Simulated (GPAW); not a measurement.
Planning a run of GPAW 26.7.0 on CsPbCl3 (Pm-3m). The input:

```python
import json
import numpy as np
from gpaw.mpi import world
from gpaw.response.g0w0 import G0W0

gw = G0W0('full.gpw',
    filename='gw',
    kpts=[0, 9],
    bands=(20, 24),
    ecut=48,
    nbands=132,
    integrate_gamma='WS',
    ppa=True,
    xc='rALDA',
    fxc_mode='GWG')
gw.calculate()
res = {mode: {k: v for k, v in r.items() if k != 'sigma_eskwn'}
       for mode, r in gw.all_results.items()}

if world.rank == 0:
    with open('result.json', 'w') as f:
        json.dump(res, f, default=lambda x: x.tolist())
```

```sh
mpirun -n 4 gpaw python run.py
```

The stored states that it reads are on a 4×4×4 mesh. Symmetry: Pm-3m, No. 221, cubic system. The conventional cell has a = 5.605 Å, b = 5.605 Å, c = 5.605 Å, α = 90.00°, β = 90.00°, γ = 90.00°. Cs has 12 Cl at 3.96 Å nearest. Nearest to Pb lie 6 Cl at 2.80 Å. Nearest to Cl lie 2 Pb at 2.80 Å and 4 Cs at 3.96 Å. Farther neighbours and most contacts between anions are not listed.

Q: How long will it take on 4 MPI ranks of Intel Xeon 6975P-C (Granite Rapids), shared host, and how much memory?

It took 5.2 min; on shared hardware allow 2.6 min to 10 min. Peak host memory was 4.6 GiB.

The screening grows as filled bands × empty bands × pairs of k points, times the square of the screening basis for the matrix.

[Paths, hosts, dates, memory and timing lines, banners, echoed tables and standing remarks are left out of the program output.]

[Logs are printed without paths, hosts, clocks, repeated set-up lines and the standing remarks that a program may print on its own settings, such as how far it seeks lower states.]

[Runs of the session that timed out or met a known fault of the program may be left out.]

[Hosts, paths, dates, database ids (printed as entryN), source tags and the programs' standing remarks are cut or masked in the printed files.]
